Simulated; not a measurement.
# Electric field gradient at the Ga nucleus in Imma LaGaO₃ from a lattice of point charges

## Problem

The quadrupole moment of a gallium nucleus couples to the electric field gradient at its site, which splits and broadens the lines of a Ga NMR spectrum. A quick estimate of the gradient from the crystal structure would help to assign such lines to sites. The test case is the perovskite LaGaO₃ in space group Imma, where Ga sits in a slightly distorted octahedron of oxygen. At room temperature LaGaO₃ has a different structure, Pnma, with a further tilt of the octahedra, so the numbers below don't describe a spectrum of that phase.

The ions are replaced by point charges with their formal values. The response of the Ga ion is put into one factor, taken from a six-coordinated Ga site in Ga₂O₃. Starting structures came from the Crystallography Open Database and the Materials Project.

| quantity | symbol | value | unit | origin |
| --- | --- | --- | --- | --- |
| formal charge of O; cations carry Ga +3, La +3 | $q$ | −2 | e | model parameter: formal charges |
| computed V_zz at the Ga site with 6 O neighbours from 1.94 Å of Ga₂O₃ | $V_{zz}^{cal}$ | 2.702 | 10²¹ V/m² | computed [1] |
| point-charge lattice sum at that site of Ga₂O₃, along the same axis | $V_{lat}^{cal}$ | 0.212 | 10²¹ V/m² | Ewald sum over formal charges |

[1] Computed: unnamed code, PBE, k mesh 6×6×3, smearing 0.02 eV, field gradient with PAW reconstruction, scalar-relativistic, positions as given in the measured cell.

Constants: $e^2/4\pi\varepsilon_0$ = 14.4 eV Å.

The first shell around Ga in LaGaO₃ is:

First-shell O neighbours; θ is the angle of the bond to the principal axis z of the computed gradient (from the cell):

| group | number | distance r (Å) | cos²θ |
| --- | --- | --- | --- |
| 1 | 4 | 2.000 | 0.5130 |
| 2 | 2 | 2.016 | 0.02000 |

The axis $z$ is the principal axis found by a density-functional calculation for LaGaO₃. The point-charge model is thus told the direction and has to supply the sign and size along it.

(a) Derive the gradient of a set of point charges, and show why a regular octahedron gives none.

(b) Find the contribution of the first shell and that of the rest of the lattice.

(c) Calibrate the amplification by the Ga ion on Ga₂O₃ and predict $V_{zz}$ in LaGaO₃.

(d) Compare $V_{zz}$ and the asymmetry parameter with the density-functional calculation. What does each comparison test?

## Solution

### The gradient of point charges

A charge $Q$ at $\mathbf R$ produces the potential

$$\phi(\mathbf r)=\frac{Q}{4\pi\varepsilon_0}\frac{1}{|\mathbf r-\mathbf R|}.$$

Differentiating once along $z$ gives

$$\frac{\partial\phi}{\partial z}=-\frac{Q}{4\pi\varepsilon_0}\frac{z-R_z}{|\mathbf r-\mathbf R|^3},$$

and a second time

$$\frac{\partial^2\phi}{\partial z^2}=\frac{Q}{4\pi\varepsilon_0}\left[\frac{3(z-R_z)^2}{|\mathbf r-\mathbf R|^5}-\frac{1}{|\mathbf r-\mathbf R|^3}\right].$$

At the nucleus, $\mathbf r=0$ and $R_z=R\cos\theta$, so

$$V_{zz}=\frac{Q}{4\pi\varepsilon_0}\frac{3\cos^2\theta-1}{R^3}.$$

In a regular octahedron the bonds lie in opposite pairs along three perpendicular axes. The squared direction cosines of $z$ on these axes add up to 1, so the six bonds give $\sum\cos^2\theta=2$ and $\sum(3\cos^2\theta-1)=6-6=0$. Only the distortion contributes.

### The first shell

With the two groups of bonds,

$$S_1=\sum\frac{3\cos^2\theta-1}{r^3}=\frac{4(3\times0.5130-1)}{2.000^3}+\frac{2(3\times0.02000-1)}{2.016^3}$$

$$S_1=\frac{2.156}{2.000^3}-\frac{1.880}{2.016^3}=0.2695-0.2294=0.0401\ \text{Å}^{-3}.$$

The numerators alone leave $2.156-1.880\approx0.28$. With six equal bonds of 2 Å this would already give about 0.03 Å⁻³, so most of $S_1$ comes from the bond angles and little from the difference in bond length.

With $q$ counted in elementary charges, $e/4\pi\varepsilon_0=14.4$ V Å. Since 1 V/Å² is $0.1\times10^{21}$ V/m²,

$$V_1=\frac{qe}{4\pi\varepsilon_0}S_1=(-2)\times14.4\times0.0401\times0.1\times10^{21}=-0.115\times10^{21}\ \text{V/m}^2.$$

### The whole lattice

The terms fall as $R^{-3}$ while the number of ions in a shell grows as $R^2$, so the direct sum converges slowly. Ewald's method splits each potential:

$$\frac1R=\frac{\operatorname{erfc}(\alpha R)}{R}+\frac{\operatorname{erf}(\alpha R)}{R}.$$

For the short-ranged part $f(R)=\operatorname{erfc}(\alpha R)/R$, the second derivative is

$$\frac{\partial^2 f}{\partial z^2}=\frac{f'}{R}+\left(f''-\frac{f'}{R}\right)\cos^2\theta.$$

The long-ranged part is the potential of Gaussian charges, which is a rapidly converging Fourier series over the reciprocal vectors $\mathbf G$. Two derivatives multiply each term by $-G_z^2$. The total tensor has no trace at the nucleus, because the other ions have no charge there. One third of the trace can therefore be removed from each part, which also removes the spherical term of the Ga ion itself. Carrying out the derivatives gives

$$V_{lat}=\frac{e}{4\pi\varepsilon_0}\left(A+B\right),$$

$$A=\sum_{j\ne0}q_j(3\cos^2\theta_j-1)\left[\frac{\operatorname{erfc}(\alpha R_j)}{R_j^3}+\frac{2\alpha}{\sqrt\pi}\left(\frac1{R_j^2}+\frac{2\alpha^2}{3}\right)e^{-\alpha^2R_j^2}\right],$$

$$B=-\frac{4\pi}{\Omega}\sum_{\mathbf G\ne0}\left(\frac{G_z^2}{G^2}-\frac13\right)e^{-G^2/4\alpha^2}\sum_{j\in\text{cell}}q_j\cos(\mathbf G\cdot\mathbf R_j).$$

Here $\Omega$ is the cell volume, and the term $\mathbf G=0$ is absent because the cell is neutral. Both sums are extended until the result no longer changes; it must not depend on $\alpha$. Evaluated numerically with the coordinates of the full cell and the formal charges, they give

$$V_{lat}=-0.0858\times10^{21}\ \text{V/m}^2.$$

The ions beyond the first shell therefore supply

$$V_{rest}=V_{lat}-V_1=\left[-0.0858-(-0.115)\right]\times10^{21}=0.0292\times10^{21}\ \text{V/m}^2.$$

The first shell fixes the sign and gives 1.34 times the full lattice value. The more distant ions cancel about a quarter of it.

### Amplification by the ion

The external gradient distorts the closed shells of Ga³⁺. To first order, the distorted shells add a gradient $-\gamma V_{lat}$ at the nucleus, so that

$$V_{zz}=(1-\gamma)V_{lat}.$$

For a spherical ion the factor is the same for every component of the tensor. If it is also taken as a property of the ion, Ga₂O₃ supplies it:

$$1-\gamma=\frac{V_{zz}^{cal}}{V_{lat}^{cal}}=\frac{2.702}{0.212}=12.7.$$

This is an effective factor. Besides true antishielding it contains the overlap with the neighbours and the excess of formal over real charges. It also rests on a single site: Ga₂O₃ has a second Ga site, with four O neighbours, which was left out. Whether one factor serves even both sites of that crystal is therefore not tested here. For LaGaO₃ the factor from the six-coordinated site gives

$$V_{zz}=12.7\times(-0.0858)\times10^{21}=-1.09\times10^{21}\ \text{V/m}^2.$$

### The shape of the tensor

With principal values ordered as $|V_{zz}|\ge|V_{yy}|\ge|V_{xx}|$, the asymmetry parameter is

$$\eta=\frac{V_{xx}-V_{yy}}{V_{zz}}.$$

The common factor cancels. Diagonalising the Ewald-summed tensor in its own principal axes gives $\eta_{lat}=0.62$.

### Comparison with the density-functional calculation

| quantity | estimate | reference | unit | estimate less reference |
| --- | --- | --- | --- | --- |
| V_zz at Ga | −1.09 | −0.745 (a) | 10²¹ V/m² | −0.345 (−46 %) |
| asymmetry parameter | 0.62 | 0.35 (a) | – | +0.270 |

(a) Full calculation: unnamed code, PBEsol, k mesh 4×4×4, smearing 0.02 eV, field gradient with PAW reconstruction, scalar-relativistic, positions as given in a cell that the Materials Project relaxed by DFT.

The reference is a computed PBEsol value for a cell relaxed by density-functional theory, not a measurement. It leaves out spin–orbit coupling, and the program gives a warning about this. The model finds the right sign along the given axis and the right order of magnitude, but its gradient is 46 % too large in size. The comparison of $V_{zz}$ tests the lattice sum and the transferred factor together. That of $\eta$ tests the shape of the tensor, but not which of the two smaller principal values lies along which axis.

The borrowed axis can't make the lattice sum of LaGaO₃ too large, because the largest principal value of a tensor is never smaller in size than its component along another axis. In Ga₂O₃ a lattice sum reduced by the choice of axis would raise $1-\gamma$. For this alone to explain the excess, the largest principal value of the lattice sum there would have to be 2.702 × 0.0858 / 0.745 = 0.311 in units of 10²¹ V/m², instead of the 0.212 used. That principal value isn't given here, so the excess can't be put down to the axis. The functional changes too: the factor was calibrated with PBE, while the reference uses PBEsol. How much of the excess comes from this is left open, since no comparison with one functional for both crystals is included.

To reproduce the reference from this lattice sum, the factor would have to be $0.745/0.0858\approx8.7$ instead of 12.7. Yet no common factor can mend the shape, which is further off than the difference of 0.27 in $\eta$ suggests. The crystal axis $a$ is a twofold axis through Ga and hence a principal axis of both tensors. As the principal values add up to zero, the two smaller ones have the sizes $(1\pm\eta)/2$ in units of $|V_{zz}|$. Along $a$ the lattice sum has the larger of them, (1 + 0.62) / 2 = 0.81, but the density-functional calculation has the smaller, (1 − 0.35) / 2 = 0.325. The two minor axes have changed places, and the ordering in the definition of $\eta$ hides it. With the axes held fixed, the difference is 0.62 + 0.35 = 0.97. The fault therefore isn't only one of calibration: the point-charge tensor has the wrong shape, or the real response differs between directions.

Two causes can be weighed:

- **Ionic charges.** A common reduction of all charges in both crystals cancels between $1-\gamma$ and $V_{lat}$. Only a difference in ionicity matters. La–O bonds are more ionic than Ga–O bonds, which argues for more negative oxygen in LaGaO₃. Taken by itself, that would strengthen the dominant first-shell term and make the miss larger, not smaller.
- **Polarised and overlapping oxygen ions.** The Ga–O–Ga links are bent, so oxygen doesn't sit at a centre of inversion and can carry an induced dipole. Dipoles and covalent overlap depend on direction and differ between the two crystals. They could alter both $V_{zz}$ and $\eta$; that they account for the miss is a conjecture.

The model is useful here for seeing which ions make up the point-charge sum. It doesn't give the shape of the tensor, whose two minor axes it exchanges, and it is too crude to assign lines that lie close together. At many sites in other crystals it gets even the sign wrong.

### The limiting input

For the size of $V_{zz}$, the least certain input is the transferred factor $1-\gamma$, which comes from one site and from a different functional than the reference. The prediction is proportional to it, and hence inversely proportional to the lattice sum of the calibration site: an error of a third in that factor is an error of a third in $V_{zz}$.

For a real crystal the oxygen positions matter as well. If the four oxygens of group 1 each move sideways by 0.01 Å towards or away from $z$, $\theta$ changes by about 0.005 rad. Near 45° this changes $\cos^2\theta$ by the same amount and $S_1$ by $12\times0.005/8\approx0.008$ Å⁻³, about a fifth of its value. A stretch of the two group 2 bonds by 0.01 Å changes $S_1$ by less than a tenth. Accurate bond angles are therefore needed before any such estimate is held against a spectrum.

Measured cost of this study's runs, whether or not they are used above (SCF and fields at the nuclei, 10 atoms, cutoff 420 eV), on shared hosts:

| level | formula | k-mesh | hardware | wall time |
| --- | --- | --- | --- | --- |
| PBEsol | LaGaO3 | 4×4×4 | 4 threads of Intel Xeon Platinum 8375C at 2.90GHz (Ice Lake) | 3.8 s |
| PBE | Ga2O3 | 6×6×3 | 8 threads of Arm Neoverse V2 | 2 s |
